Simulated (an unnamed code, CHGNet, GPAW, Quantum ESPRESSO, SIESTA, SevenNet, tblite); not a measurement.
# GPAW on P3N5 (Imm2) (96 atoms): settings against a plane-wave reference, part 2 of 2

Aim: run P3N5 (Imm2) (96 atoms) in GPAW and see how near its forces come to a plane-wave reference.

Program: GPAW 26.7.0; the method stands at each step. Banners, paths, timers and routine set-up lines are dropped from the logs unmarked, and long logs keep their key lines alone; longer cuts are marked.

So far. Step 3 (PBE, LCAO sz(dzp), h 0.18 Å): Against the first run (23 %), the force difference from the reference is 121 %, with 384 basis functions against 1248: the smaller basis costs accuracy. Step 4 (PBE, grid h 0.2 Å): Against the first run (23 %), the force difference from the reference is 8.8 % (20 SCF steps against 10).

## 5. PBE, LCAO dzp, h 0.28 Å

Method: Kohn-Sham DFT, PBE, PAW, atomic orbitals (dzp).

File run.py:

```python
import numpy as np
from ase.io import read
from gpaw import GPAW, FermiDirac

atoms = read("structure.xyz")
atoms.calc = GPAW(
    mode="lcao",
    basis="dzp",
    h=0.28,
    xc="PBE",
    kpts={"size": (1, 1, 1), "gamma": True},
    occupations=FermiDirac(0.05),
    maxiter=200,
    symmetry={"point_group": False},
    txt="gpaw.txt",
)
energy = atoms.get_potential_energy(force_consistent=True)
forces = atoms.get_forces()
print(f"energy {energy:.6f} eV")
print("forces (eV/A)")
for i, (a, f) in enumerate(zip(atoms, forces)):
    print(f"{i:4d} {a.symbol:2s} {f[0]:10.5f} {f[1]:10.5f} {f[2]:10.5f}")
print(f"Fermi level {atoms.calc.get_fermi_level():.4f} eV")
for k in range(len(atoms.calc.get_ibz_k_points())):
    for s in range(atoms.calc.get_number_of_spins()):
        e = atoms.calc.get_eigenvalues(kpt=k, spin=s)
        n = np.searchsorted(e, atoms.calc.get_fermi_level())
        print(f"k {k} spin {s} levels about the Fermi level:", np.round(e[max(n - 6, 0):n], 4).tolist(), "|", np.round(e[n:n + 6], 4).tolist())
```

File structure.xyz:

```xyz
96
Lattice="7.83930 0.00000 0.00000 0.00000 12.87210 0.00000 0.00000 0.00000 8.80060" Properties=species:S:1:pos:R:3 pbc="T T T"
[... 96 atom lines left out: the same atoms as in the first run ...]
```

Launch:

```sh
OMP_NUM_THREADS=1 python run.py > output.txt
```

The log of the run:

```text
energy -566.460314 eV
forces (eV/A)
   0 P     1.28760   -1.62420    2.59930
   1 P    -0.56887    0.96292    3.12176
   2 P    -0.79509   -2.45247    2.16273
   3 P     0.44880    0.23886    2.80367
   4 P    -1.20003   -1.60147   -0.85511
   5 P     1.97023    0.22724    3.35091
   6 N     2.95514   -1.75787    2.08635
   7 N     2.21337   -1.50791   -0.82063
   8 N     0.25683   -1.77962    2.23596
   9 N     0.29361    2.02782    2.65099
  10 N     1.24509    0.00787    2.49147
  11 N     0.13377    4.37447   -0.23984
[...]
91 N     1.71724   -3.60893    2.20826
  92 N     2.21005   -5.09488   -1.25968
  93 N     0.68336    3.67854   -1.57297
  94 N    -2.27938    0.32988   -1.30883
  95 N    -0.79686    5.84854   -1.11042
Fermi level 10.4642 eV
k 0 spin 0 levels about the Fermi level: [8.4339, 8.5051, 8.5814, 8.7404, 8.8554, 9.2756] | [11.7055, 11.8806, 11.9206, 11.9434, 12.1074, 12.1905]
```

gpaw.txt:

```text
Input parameters:
  mode=LCAO(),
  basis={'default': 'dzp'},
  h=0.28,
  kpts=MonkhorstPack(size=(1, 1, 1), gamma=True),
  maxiter=200,
  occupations=Occupations(name='fermi-dirac', width=0.05, fixmagmom=False),
  symmetry=Symmetry(point_group=False),
  xc=XC(name='PBE')
[... lines left out ...]
  Fermi-Dirac:
[... lines left out ...]
convergence criteria:
- Maximum [total energy] change in last 3 cyles: 0.0005 eV / valence electron
[... lines left out ...]
Converged in 10 steps
[... lines left out ...]
  Free energy:    -566.460314
[... lines left out ...]
Fermi level: 10.464
[... lines left out ...]
|          0 |       -12.841 |     2.000 |
|        ... |               |           |
|        232 |         8.378 |     2.000 |
|        233 |         8.396 |     2.000 |
[...]
|        247 |        12.400 |     0.000 |
|        ... |               |           |
|        291 |        15.868 |     0.000 |
Gap: 2.430 eV
Transition (v -> c):
  (s=0, k=0, n=239, [0.00, 0.00, 0.00]) -> (s=0, k=0, n=240, [0.00, 0.00, 0.00])
No difference between direct/indirect transitions
```

Compared with the plane-wave run:

- r.m.s. force component: 2.032 eV/Å
- r.m.s. difference of force components: 1637 meV/Å
- longest difference of force vectors: 5245 meV/Å
- force difference over r.m.s. force: 126.4 %
- slope of forces against the reference's: 0.9307
- correlation of force components: 0.5962
- gap (highest filled to lowest empty level): 2.43 eV
- gap difference: -0.1162 eV
- energy less the same-level run's: 888.3 meV/atom
- r.m.s. force difference from the same-level run: 1607 meV/Å

This is a coarse setting, run to see what it loses.

Against the first run (23 %), the force difference from the reference is 126 %: the grid matters here.

The difference per atom is largest on N (3.4 eV/Å on average, against 0.40 on P). The forces add up to 65 eV/Å instead of zero, usually a sign of too coarse a grid.

## 6. Side by side

Differences are against the plane-wave reference, forces as r.m.s. over components; share is that over the reference's r.m.s. force, slope the least-squares factor from reference forces to these. Total energies of different programs have different zeros and aren't compared.

```csv
run,"Δ force, r.m.s. (meV/Å)",share (%),slope,Δ gap (eV)
reference,-,-,-,-
"GPAW PBE, LCAO dzp, h 0.18 Å",300,23.1,1.075,-0.0946
"GPAW PBE, LCAO sz(dzp), h 0.18 Å (coarse)",1569,121,1.245,0.238
"GPAW PBE, grid h 0.2 Å",114,8.8,1.028,-0.0018
"GPAW PBE, LCAO dzp, h 0.28 Å (coarse)",1637,126,0.931,-0.116
```

Rows marked coarse were listed beforehand as settings not expected to be converged; some can still land near the reference.

Within one program, basis, potentials and functional, energies share a zero. Each run against its twin at the usual cutoff or grid and solver:

```csv
run,twin,Δ energy (meV/atom),"Δ force, r.m.s. (meV/Å)"
"GPAW PBE, LCAO dzp, h 0.28 Å","LCAO dzp, h 0.18 Å",888,1607
```

## 7. Results

```yaml
nearest_in_forces: GPAW PBE, grid h 0.2 Å, 8.8 %
```

PBE on plane waves or a grid with other potentials, cutoffs or grids, coarse settings apart, differs from the reference by 8.8 % (GPAW PBE, grid h 0.2 Å) of the r.m.s. force; potentials, valence shells or grid differ, and the table alone doesn't part them. The PBE run in local orbitals, coarse settings apart, differs by 23 % (GPAW PBE, LCAO dzp, h 0.18 Å); basis, grid and potentials can all enter. Runs with settings chosen to be coarse differ by 121 % (GPAW PBE, LCAO sz(dzp), h 0.18 Å) to 126 % (GPAW PBE, LCAO dzp, h 0.28 Å), their programs' other errors included. At the same functional, gaps differ from the reference's 2.55 eV by between -0.12 and +0.24 eV. These are spacings on the run's k-points, which needn't hold the band edges. The reference's stress is far from hydrostatic: its diagonal is 13.4, 7.5, 2.0 GPa, compression counted positive. The reference's pressure of 7.6 GPa belongs to a cell and atoms that aren't relaxed at this level. The electronic-structure runs sample only Γ, in a cell whose shortest periodic width is 8 Å.

[Also dropped from logs without a mark: logging warnings of Python, and SIESTA's first energy breakdown and zero terms.]

[Logs are printed without paths, hosts, clocks, repeated set-up lines and the standing remarks that a program may print on its own settings, such as how far it seeks lower states.]

[Hosts, paths, dates, database ids (printed as entryN), source tags and the programs' standing remarks are cut or masked in the printed files.]

[This study's Quantum ESPRESSO runs used version 7.5.]
